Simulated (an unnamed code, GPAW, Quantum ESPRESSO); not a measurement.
# Bands by layer and vacuum level of the (110) face of bcc Ba (4-atom slab), part 4 of 7

Aim: the bands that angle-resolved photoemission would see on the (110) face of bcc Ba (4-atom slab), and the vacuum level. Spin–orbit coupling is left out of the bands unless a step names it.

unnamed code, Quantum ESPRESSO 7.5 and GPAW 26.7.0; DFT, LDA, plane-wave PAW, default files, scalar-relativistic (the session's first sound run).

So far, work function, upper face (eV): 2.56 in steps 3, 4 and 6.

**7. Projected DOS and spectra**

Level of this step: DFT, LDA, plane waves, ultrasoft GBRV pseudopotentials, scalar-relativistic (Quantum ESPRESSO).

projwfc.x splits the states by atom and shell, which the spectra need, since each shell has its own cross section.

projwfc.in

```
&projwfc
  prefix = 'pes'
  outdir = './tmp'
  filpdos = 'pes'
  ngauss = 0
  degauss = 0.01102
  DeltaE = 0.05
  Emin = -27.74
  Emax = 14.26
/
```

On the command line:

```sh
OMP_NUM_THREADS=1 mpirun -n 8 projwfc.x -in projwfc.in > projwfc.out
```

What it wrote:

```text
[banner, memory and clock lines left out]
Program PROJWFC v.7.5 starts

          URL

     ./tmp/pes.save/

     IMPORTANT: XC functional enforced from input :
     Exchange-correlation= PZ
                           (   1   1   0   0   0   0   0)
     Any further DFT definition will be discarded
     Please, verify this is what you really want

     Check: negative core charge=   -0.000001

     negative rho (up, down):  3.667E-01 0.000E+00

     Gaussian broadening (read from input): ngauss,degauss=   0    0.011020

     Calling projwave ....
     one sub-group per band group will be used

     linear algebra parallelized on   4 procs

  Problem Sizes
  natomwfc =           52
  nx       =           26
  nbnd     =           34
  nkstot   =          100
  npwx     =         1648
  nkb      =          100

     Atomic states used for projection
     (read from pseudopotential files):

     state #   1: atom   1 (Ba ), wfc  1 (l=0 m= 1)
     state #   2: atom   1 (Ba ), wfc  2 (l=1 m= 1)
     state #   3: atom   1 (Ba ), wfc  2 (l=1 m= 2)
     state #   4: atom   1 (Ba ), wfc  2 (l=1 m= 3)
     state #   5: atom   1 (Ba ), wfc  3 (l=2 m= 1)
     state #   6: atom   1 (Ba ), wfc  3 (l=2 m= 2)
     state #   7: atom   1 (Ba ), wfc  3 (l=2 m= 3)
     state #   8: atom   1 (Ba ), wfc  3 (l=2 m= 4)
     state #   9: atom   1 (Ba ), wfc  3 (l=2 m= 5)
     state #  10: atom   1 (Ba ), wfc  4 (l=0 m= 1)
     state #  11: atom   1 (Ba ), wfc  5 (l=1 m= 1)
     state #  12: atom   1 (Ba ), wfc  5 (l=1 m= 2)
     state #  13: atom   1 (Ba ), wfc  5 (l=1 m= 3)
     state #  14: atom   2 (Ba ), wfc  1 (l=0 m= 1)
     state #  15: atom   2 (Ba ), wfc  2 (l=1 m= 1)
     state #  16: atom   2 (Ba ), wfc  2 (l=1 m= 2)
[...]
state #  45: atom   4 (Ba ), wfc  3 (l=2 m= 2)
     state #  46: atom   4 (Ba ), wfc  3 (l=2 m= 3)
     state #  47: atom   4 (Ba ), wfc  3 (l=2 m= 4)
     state #  48: atom   4 (Ba ), wfc  3 (l=2 m= 5)
     state #  49: atom   4 (Ba ), wfc  4 (l=0 m= 1)
     state #  50: atom   4 (Ba ), wfc  5 (l=1 m= 1)
     state #  51: atom   4 (Ba ), wfc  5 (l=1 m= 2)
     state #  52: atom   4 (Ba ), wfc  5 (l=1 m= 3)

 k =   0.0000000000  0.0000000000  0.0000000000
==== e(   1) =   -26.91733 eV ====
     psi = 0.460*[#   1]+0.460*[#  40]+0.020*[#  24]+0.020*[#  37]+0.010*[#  23]
          +0.010*[#  36]+0.003*[#   5]+0.003*[#  44]+0.002*[#  10]+0.002*[#  14]
          +0.002*[#  27]+0.002*[#  49]+0.001*[#  18]+0.001*[#  31]
    |psi|^2 = 1.000
==== e(   2) =   -26.91727 eV ====
     psi = 0.454*[#   1]+0.454*[#  40]+0.034*[#  24]+0.034*[#  37]+0.004*[#   5]
          +0.004*[#  44]+0.003*[#  23]+0.003*[#  36]+0.002*[#  10]+0.002*[#  49]
          +0.001*[#  18]+0.001*[#  31]
    |psi|^2 = 1.000
==== e(   3) =   -26.51913 eV ====
     psi = 0.441*[#  14]+0.441*[#  27]+0.022*[#  11]+0.022*[#  50]+0.020*[#  24]
          +0.020*[#  37]+0.010*[#  10]+0.010*[#  49]+0.004*[#  23]+0.004*[#  36]
          +0.002*[#   5]+0.002*[#  44]
    |psi|^2 = 1.000
==== e(   4) =   -26.49724 eV ====
     psi = 0.446*[#  14]+0.446*[#  27]+0.018*[#  11]+0.018*[#  50]+0.015*[#  24]
          +0.015*[#  37]+0.010*[#  18]+0.010*[#  31]+0.004*[#  10]+0.004*[#  49]
          +0.002*[#   5]+0.002*[#  44]+0.002*[#  23]+0.002*[#  36]+0.002*[#   1]
          +0.002*[#  40]
    |psi|^2 = 1.000
==== e(   5) =   -12.19290 eV ====
     psi = 0.405*[#   2]+0.405*[#  41]+0.071*[#  15]+0.071*[#  28]+0.015*[#  24]
          +0.015*[#  37]+0.006*[#  11]+0.006*[#  50]+0.002*[#  23]+0.002*[#  36]

    |psi|^2 = 1.000
==== e(   6) =   -12.17068 eV ====
     psi = 0.446*[#   2]+0.446*[#  41]+0.037*[#  15]+0.037*[#  28]+0.007*[#  23]
          +0.007*[#  36]+0.005*[#  11]+0.005*[#  50]+0.004*[#  24]+0.004*[#  37]

    |psi|^2 = 1.000
==== e(   7) =   -11.87470 eV ====
     psi = 0.297*[#   4]+0.297*[#  43]+0.149*[#   3]+0.149*[#  42]+0.021*[#  13]
          +0.021*[#  52]+0.014*[#  17]+0.014*[#  30]+0.010*[#  12]+0.010*[#  51]
          +0.007*[#  16]+0.007*[#  29]+0.001*[#  26]+0.001*[#  39]
    |psi|^2 = 1.000
==== e(   8) =   -11.87223 eV ====
     psi = 0.301*[#   4]+0.301*[#  43]+0.151*[#   3]+0.151*[#  42]+0.021*[#  13]
          +0.021*[#  52]+0.010*[#  12]+0.010*[#  51]+0.009*[#  17]+0.009*[#  30]
          +0.005*[#  16]+0.005*[#  29]
    |psi|^2 = 1.000
==== e(   9) =   -11.78574 eV ====
     psi = 0.316*[#   3]+0.316*[#  42]+0.158*[#   4]+0.158*[#  43]+0.018*[#  12]
          +0.018*[#  51]+0.009*[#  13]+0.009*[#  52]
    |psi|^2 = 1.000
==== e(  10) =   -11.78574 eV ====
     psi = 0.316*[#   3]+0.316*[#  42]+0.158*[#   4]+0.158*[#  43]+0.018*[#  12]
          +0.018*[#  51]+0.009*[#  13]+0.009*[#  52]
    |psi|^2 = 1.000
==== e(  11) =   -11.72458 eV ====
     psi = 0.397*[#  15]+0.397*[#  28]+0.078*[#   2]+0.078*[#  41]+0.009*[#  23]
          +0.009*[#  36]+0.007*[#  24]+0.007*[#  37]+0.006*[#  10]+0.006*[#  49]
          +0.002*[#  11]+0.002*[#  50]
    |psi|^2 = 1.000
==== e(  12) =   -11.52594 eV ====
     psi = 0.297*[#  17]+0.297*[#  30]+0.149*[#  16]+0.149*[#  29]+0.020*[#  26]
          +0.020*[#  39]+0.014*[#   4]+0.014*[#  43]+0.010*[#  25]+0.010*[#  38]
          +0.007*[#   3]+0.007*[#  42]
    |psi|^2 = 1.000
==== e(  13) =   -11.51105 eV ====
     psi = 0.439*[#  15]+0.439*[#  28]+0.038*[#   2]+0.038*[#  41]+0.009*[#  10]
          +0.009*[#  49]+0.007*[#  24]+0.007*[#  37]+0.004*[#  11]+0.004*[#  50]
          +0.002*[#  23]+0.002*[#  36]
    |psi|^2 = 1.000
==== e(  14) =   -11.45236 eV ====
     psi = 0.302*[#  17]+0.302*[#  30]+0.151*[#  16]+0.151*[#  29]+0.020*[#  26]
          +0.020*[#  39]+0.010*[#   4]+0.010*[#  25]+0.010*[#  38]+0.010*[#  43]
          +0.005*[#   3]+0.005*[#  42]
    |psi|^2 = 1.000
==== e(  15) =   -11.41175 eV ====
     psi = 0.317*[#  16]+0.317*[#  29]+0.159*[#  17]+0.159*[#  30]+0.016*[#  25]
          +0.016*[#  38]+0.008*[#  26]+0.008*[#  39]
    |psi|^2 = 1.000
==== e(  16) =   -11.41025 eV ====
     psi = 0.314*[#  16]+0.314*[#  29]+0.157*[#  17]+0.157*[#  30]+0.019*[#  25]
          +0.019*[#  38]+0.010*[#  26]+0.010*[#  39]
    |psi|^2 = 1.000
[...]
+0.020*[#  27]+0.008*[#   1]+0.008*[#  11]+0.008*[#  40]+0.008*[#  50]
          +0.002*[#   2]+0.002*[#  41]+0.002*[#  24]+0.002*[#  37]+0.001*[#   5]
          +0.001*[#  44]
[...]
+0.078*[#  37]+0.019*[#   1]+0.019*[#  40]+0.014*[#   5]+0.014*[#  44]
[...]
+0.002*[#  31]+0.001*[#   2]+0.001*[#  41]
[...]
+0.011*[#  40]+0.007*[#  15]+0.007*[#  28]
[...]
+0.002*[#  14]+0.002*[#  27]+0.002*[#   2]+0.002*[#  41]
[...]
+0.028*[#  35]+0.027*[#   9]+0.027*[#  48]
[...]
+0.042*[#  48]+0.013*[#  22]+0.013*[#  35]
[...]
+0.002*[#  40]+0.002*[#  47]
[...]
+0.028*[#  48]+0.027*[#  22]+0.027*[#  35]
[...]
+0.002*[#  28]+0.001*[#   8]+0.001*[#  47]
[...]
+0.042*[#  35]+0.013*[#   9]+0.013*[#  48]
[...]
+0.107*[#  32]+0.059*[#   6]+0.059*[#  45]
[...]
+0.100*[#  33]+0.050*[#  19]+0.050*[#  32]
[...]
+0.001*[#  21]+0.001*[#  34]
[...]
+0.001*[#  49]
[...]
+0.001*[#  15]+0.001*[#  28]
[...]
k =   0.0000000000  0.0757614408  0.0000000000
[...]
+0.001*[#  49]+0.001*[#  18]+0.001*[#  31]
[...]
+0.001*[#  18]+0.001*[#  31]
[...]
+0.002*[#  23]+0.002*[#  36]+0.001*[#   5]+0.001*[#  44]
[...]
+0.002*[#  44]+0.002*[#   1]+0.002*[#  40]
[...]
+0.001*[#  17]+0.001*[#  30]
[...]
+0.002*[#  49]
[...]
+0.021*[#  51]+0.004*[#  13]+0.004*[#  52]
[...]
+0.001*[#  23]+0.001*[#  36]
[...]
+0.002*[#  13]+0.002*[#  25]+0.002*[#  38]+0.002*[#  52]
[...]
+0.001*[#   2]+0.001*[#  20]+0.001*[#  33]+0.001*[#  41]
[...]
+0.001*[#  46]
[...]
+0.002*[#  22]+0.002*[#  35]+0.001*[#   1]+0.001*[#  40]
[...]
+0.002*[#  15]+0.002*[#  28]+0.001*[#  23]+0.001*[#  36]
[...]
+0.001*[#  11]+0.001*[#  19]+0.001*[#  32]+0.001*[#  50]
[...]
+0.002*[#  40]
[...]
+0.002*[#   6]+0.002*[#  45]
[...]
+0.001*[#  28]
[...]
+0.002*[#  20]+0.002*[#  33]
[...]
+0.001*[#  33]
[...]
+0.003*[#  21]+0.003*[#  34]+0.001*[#  10]+0.001*[#  49]
[...]
+0.001*[#  52]
[...]
k =   0.0000000000  0.1515228817  0.0000000000
[...]
+0.002*[#   5]+0.002*[#  44]+0.001*[#  14]+0.001*[#  27]
[...]
+0.002*[#  26]+0.002*[#  39]+0.001*[#  18]+0.001*[#  31]
[...]
+0.002*[#  13]+0.002*[#  52]+0.001*[#   5]+0.001*[#  44]
[...]
+0.002*[#  33]
[...]
+0.003*[#  37]+0.003*[#  50]+0.001*[#  26]+0.001*[#  39]
[...]
+0.001*[#   5]+0.001*[#  44]
[...]
+0.002*[#  18]+0.002*[#  31]+0.001*[#   4]+0.001*[#  43]
[...]
+0.002*[#  11]+0.002*[#  50]+0.001*[#  18]+0.001*[#  31]
[...]
+0.001*[#  46]
[...]
+0.001*[#  41]
[...]
+0.001*[#  45]
[...]
+0.001*[#  30]
[...]
+0.001*[#  50]
[...]
k =   0.0000000000  0.2272843225  0.0000000000
[...]
+0.001*[#  41]
[...]
k =   0.0000000000  0.3030457634  0.0000000000
[...]
k =   0.0000000000  0.3788072042  0.0000000000
[...]
k =   0.0000000000  0.4545686451  0.0000000000
[...]
+0.001*[#  24]+0.001*[#  37]
[...]
+0.003*[#  50]+0.001*[#  26]+0.001*[#  39]
[...]
k =   0.0000000000 -0.5303300859  0.0000000000
[...]
+0.005*[#   7]+0.005*[#  46]+0.003*[#  20]+0.003*[#  33]
    |psi|
[... cut ...]
psi|^2 = 1.000
[...]
+0.001*[#  31]+0.001*[#  21]+0.001*[#  33]+0.001*[#  34]
[...]
+0.002*[#  32]+0.001*[#  51]+0.001*[#  11]+0.001*[#  50]
[...]
+0.001*[#  13]+0.001*[#  18]+0.001*[#  31]+0.001*[#  52]
[...]
+0.002*[#  51]+0.001*[#   9]+0.001*[#  48]
[...]
+0.001*[#  30]+0.001*[#  46]+0.001*[#  50]
[...]
+0.001*[#  49]
[...]
+0.002*[#  14]+0.002*[#  27]+0.001*[#   3]+0.001*[#  42]
[...]
+0.001*[#  33]
[...]
+0.001*[#   8]+0.001*[#  47]
[...]
+0.001*[#  43]+0.001*[#  21]+0.001*[#  34]
[...]
+0.001*[#   4]+0.001*[#  43]+0.001*[#  23]+0.001*[#  36]
[...]
+0.002*[#  36]+0.001*[#  19]+0.001*[#  32]
[...]
+0.001*[#  21]+0.001*[#  34]
[...]
+0.001*[#  39]
[...]
+0.001*[#  25]+0.001*[#  38]
[...]
+0.002*[#  38]
[...]
+0.001*[#  39]+0.001*[#  40]
[...]
k =  -0.5000000000 -0.4798224587  0.0000000000
[...]
+0.002*[#  47]+0.001*[#   5]+0.001*[#  44]
[...]
+0.001*[#   6]+0.001*[#  45]
[...]
+0.001*[#   4]+0.001*[#  10]+0.001*[#  43]
[...]
+0.001*[#  50]
[...]
+0.001*[#  47]
[...]
==== e(  10) =   -12.00748 eV ====
     psi = 0.456*[#   4]+0.456*[#  43]+0.015*[#  16]+0.015*[#  29]+0.008*[#  15]
[...]
+0.001*[#   8]+0.001*[#  10]+0.001*[#  47]+0.001*[#  49]
    |psi|^2 = 1.000
==== e(  11) =   -11.77888 eV ====
     psi = 0.385*[#  16]+0.385*[#  29]+0.033*[#   4]+0.033*[#  43]+0.027*[#  17]
[...]
+0.001*[#  46]
    |psi|^2 = 1.000
==== e(  12) =   -11.74324 eV ====
     psi = 0.426*[#  16]+0.426*[#  29]+0.030*[#   2]+0.030*[#  41]+0.015*[#   4]
[...]
|psi|^2 = 1.000
==== e(  13) =   -11.65908 eV ====
     psi = 0.290*[#  15]+0.290*[#  28]+0.150*[#  17]+0.150*[#  30]+0.016*[#   3]
[...]
+0.002*[#  18]+0.002*[#  31]
    |psi|^2 = 1.000
==== e(  14) =   -11.63442 eV ====
     psi = 0.435*[#  17]+0.435*[#  30]+0.024*[#  15]+0.024*[#  28]+0.012*[#   2]
[...]
+0.001*[#   6]+0.001*[#  45]
    |psi|^2 = 1.000
==== e(  15) =   -11.56019 eV ====
     psi = 0.290*[#  17]+0.290*[#  30]+0.116*[#  15]+0.116*[#  28]+0.045*[#  16]
[...]
+0.001*[#  19]+0.001*[#  32]+0.001*[#   5]+0.001*[#  44]
    |psi|^2 = 1.000
==== e(  16) =   -11.50967 eV ====
     psi = 0.414*[#  15]+0.414*[#  28]+0.027*[#  17]+0.027*[#  30]+0.014*[#  24]
[...]
+0.003*[#  51]+0.002*[#   6]+0.002*[#  45]+0.001*[#  13]+0.001*[#  25]
          +0.001*[#  38]+0.001*[#  26]+0.001*[#  39]+0.001*[#  52]+0.001*[#   7]
          +0.001*[#  46]
    |psi|^2 = 1.000
==== e(  17) =     1.76034 eV ====
     psi = 0.077*[#  25]+0.077*[#  38]+0.074*[#  23]+0.074*[#  36]+0.062*[#  22]
          +0.062*[#  35]+0.055*[#   9]+0.055*[#  48]+0.048*[#  18]+0.048*[#  31]
          +0.036*[#  12]+0.036*[#  51]+0.034*[#  21]+0.034*[#  34]+0.025*[#  10]
          +0.025*[#  49]+0.023*[#   6]+0.023*[#  45]+0.013*[#   8]+0.013*[#  47]
          +0.012*[#   5]+0.012*[#  44]+0.010*[#  14]+0.010*[#  27]+0.009*[#  16]
          +0.009*[#  29]+0.005*[#  19]+0.005*[#  32]+0.005*[#  11]+0.005*[#  50]
          +0.004*[#   3]+0.004*[#  42]+0.003*[#   1]+0.003*[#  40]+0.002*[#   7]
          +0.002*[#  46]+0.001*[#   2]+0.001*[#  41]
    |psi|^2 = 0.998
==== e(  18
```

This step gave:

```yaml
share_of_occupied_states_in_no_projected_shell: 4.00e-4 of the occupied states in the window
dos_at_the_fermi_level: 5.305 states/eV/cell
```

The DOS has structure finer than the step of the table below, so its rows give means over 1 eV, whole bins alone (the curve runs from -29.6 to 2.00 eV). Peaks (eV: height): total -29.2: 13.3, -14.3: 28.7, -13.9: 29.4, 0.6: 16.2; Ba 5d -0.2: 5.44, 0.6: 12.7, 1.8: 6.73; Ba 6p -28.8: 0.921, -13.8: 1.00, -0.3: 1.32, 0.5: 3.16; Ba 6s -28.7: 0.271, -0.8: 1.42; Ba 5p -14.3: 27.6, -13.9: 27.9.

Table of DOS by E, zero at the Fermi level; means over each step; values in states/eV/cell:

| E (eV) | total | Ba 5d | Ba 6p | Ba 6s | Ba 5p | Ba 5s |
| --- | --- | --- | --- | --- | --- | --- |
| -29 | 7.93 | 0.111 | 0.527 | 0.136 | 0.00240 | 7.15 |
| -28 | 0.0667 | 0.00104 | 0.00424 | 0.00150 | 0 | 0.0600 |
| -27 | 0 | 0 | 0 | 0 | 0 | 0 |
| -26 | 0 | 0 | 0 | 0 | 0 | 0 |
| -25 | 0 | 0 | 0 | 0 | 0 | 0 |
| -24 | 0 | 0 | 0 | 0 | 0 | 0 |
| -23 | 0 | 0 | 0 | 0 | 0 | 0 |
| -22 | 0 | 0 | 0 | 0 | 0 | 0 |
| -21 | 0 | 0 | 0 | 0 | 0 | 0 |
| -20 | 0 | 0 | 0 | 0 | 0 | 0 |
| -19 | 0 | 0 | 0 | 0 | 0 | 0 |
| -18 | 0 | 0 | 0 | 0 | 0 | 0 |
| -17 | 0 | 0 | 0 | 0 | 0 | 0 |
| -16 | 0 | 0 | 0 | 0 | 0 | 0 |
| -15 | 1.34 | 0.0124 | 0.0339 | 0.00674 | 1.29 | 0 |
| -14 | 22.6 | 0.241 | 0.646 | 0.113 | 21.6 | 0 |
| -13 | 0.0969 | 5.3e-4 | 0.00425 | 2.0e-4 | 0.0919 | 0 |
| -12 | 0 | 0 | 0 | 0 | 0 | 0 |
| -11 | 0 | 0 | 0 | 0 | 0 | 0 |
| -10 | 0 | 0 | 0 | 0 | 0 | 0 |
| -9 | 0 | 0 | 0 | 0 | 0 | 0 |
| -8 | 0 | 0 | 0 | 0 | 0 | 0 |
| -7 | 0 | 0 | 0 | 0 | 0 | 0 |
| -6 | 0 | 0 | 0 | 0 | 0 | 0 |
| -5 | 0 | 0 | 0 | 0 | 0 | 0 |
| -4 | 0 | 0 | 0 | 0 | 0 | 0 |
| -3 | 0.0563 | 1.7e-4 | 0.00451 | 0.0516 | 0 | 0 |
| -2 | 0.939 | 0.0388 | 0.270 | 0.630 | 0 | 0 |
| -1 | 3.59 | 1.46 | 1.02 | 1.11 | 0 | 0 |
| 0 | 7.31 | 5.45 | 1.33 | 0.493 | 0 | 0 |
| 1 | 11.5 | 8.88 | 2.33 | 0.140 | 0 | 0 |

Simulated valence spectra by photon energy, shown to 13 eV, since a deeper line would dwarf them at some energies; the 100 % can be that line's tail at the edge; this run's widths, added to any smearing of the DOS itself: Gaussian 0.6 eV, Lorentzian 0.1 eV. The intensity by binding energy, zero at the Fermi level; values in % of the maximum within 13 eV:

| binding energy (eV) | 21.2 eV | 150 eV | 1486.7 eV | 5950 eV | 8047.8 eV |
| --- | --- | --- | --- | --- | --- |
| -1.0 | 1.13 | 1.37 | 1.27 | 1.21 | 1.10 |
| -0.5 | 7.22 | 6.88 | 7.03 | 5.44 | 4.60 |
| 0.0 | 65.2 | 59.9 | 62.8 | 47.1 | 39.3 |
| 0.5 | 93.7 | 98.5 | 95.8 | 80.6 | 70.8 |
| 1.0 | 39.7 | 60.6 | 47.7 | 52.3 | 50.4 |
| 1.5 | 9.41 | 31.0 | 16.7 | 27.1 | 28.8 |
| 2.0 | 2.49 | 18.9 | 8.02 | 17.1 | 19.0 |
| 2.5 | 0.810 | 8.10 | 3.53 | 8.13 | 9.15 |
| 3.0 | 0.338 | 1.87 | 1.02 | 1.98 | 2.14 |
| 3.5 | 0.211 | 0.821 | 0.565 | 0.925 | 0.936 |
| 4.0 | 0.151 | 0.694 | 0.496 | 0.827 | 0.829 |
| 4.5 | 0.114 | 0.661 | 0.477 | 0.821 | 0.822 |
| 5.0 | 0.0893 | 0.665 | 0.482 | 0.853 | 0.853 |
| 5.5 | 0.0720 | 0.694 | 0.504 | 0.912 | 0.912 |
| 6.0 | 0.0593 | 0.743 | 0.540 | 0.994 | 0.995 |
| 6.5 | 0.0497 | 0.812 | 0.591 | 1.10 | 1.10 |
| 7.0 | 0.0423 | 0.901 | 0.659 | 1.24 | 1.24 |
| 7.5 | 0.0364 | 1.02 | 0.746 | 1.41 | 1.41 |
| 8.0 | 0.0317 | 1.17 | 0.859 | 1.64 | 1.64 |
| 8.5 | 0.0278 | 1.36 | 1.01 | 1.93 | 1.93 |
| 9.0 | 0.0246 | 1.61 | 1.20 | 2.31 | 2.31 |
| 9.5 | 0.0220 | 1.96 | 1.47 | 2.83 | 2.82 |
| 10.0 | 0.0197 | 2.43 | 1.84 | 3.55 | 3.55 |
| 10.5 | 0.0178 | 3.12 | 2.39 | 4.62 | 4.61 |
| 11.0 | 0.0161 | 4.17 | 3.24 | 6.28 | 6.26 |
| 11.5 | - | 5.90 | 4.67 | 9.08 | 9.05 |
| 12.0 | - | 9.07 | 7.39 | 14.4 | 14.4 |
| 12.5 | - | 16.2 | 14.0 | 27.6 | 27.5 |

Maxima picked by a test of local sharpness, so broad peaks and shoulders can be missing; peaks within 0.45 eV of a curve's cut are left out. Valence peaks, by row:

| photon energy (eV) | binding energy (eV) | height (% of the maximum within 13 eV) | main shell | its share (%) |
| --- | --- | --- | --- | --- |
| 21.2 | 0.3275 | 100 | Ba 5d | 98.57 |
| 150 | 29.13 | 1912 | Ba 5s | 99.56 |
| 150 | 14.28 | 2672 | Ba 5p | 99.62 |
| 150 | 0.4275 | 100 | Ba 5d | 69.71 |
| 1487 | 29.03 | 647 | Ba 5s | 99.08 |
| 1487 | 14.13 | 1719 | Ba 5p | 99.47 |
| 1487 | 0.3775 | 100 | Ba 5d | 89.14 |
| 5950 | 28.98 | 1749 | Ba 5s | 99.5 |
| 5950 | 14.08 | 3244 | Ba 5p | 99.68 |
| 5950 | 0.4275 | 81.31 | Ba 5d | 66.11 |
| 8048 | 28.98 | 2031 | Ba 5s | 99.57 |
| 8048 | 14.08 | 3223 | Ba 5p | 99.69 |
| 8048 | 0.4775 | 71.01 | Ba 5d | 54.76 |

Spectra as before, but with a recipe of its own (widths, and in some runs the light), which changes peak heights and what is resolved: Gaussian 0.6 eV, Lorentzian 0.1 eV plus 0 times the binding energy, unpolarised light, analyser at 90°, emission 75° from the normal, Fermi edge at 300 K; some photon energies differ too.

(Continued in part 5 of 7.)

[Logs are printed without paths, hosts, clocks, repeated set-up lines and the standing remarks that a program may print on its own settings, such as how far it seeks lower states.]

[Hosts, paths, dates, database ids (printed as entryN), source tags and the programs' standing remarks are cut or masked in the printed files.]

[Maps of the electrostatic potential energy from the unnamed code leave out the sawtooth potential of an applied field or a dipole correction, so their vacuum need not be flat; work functions include it.]
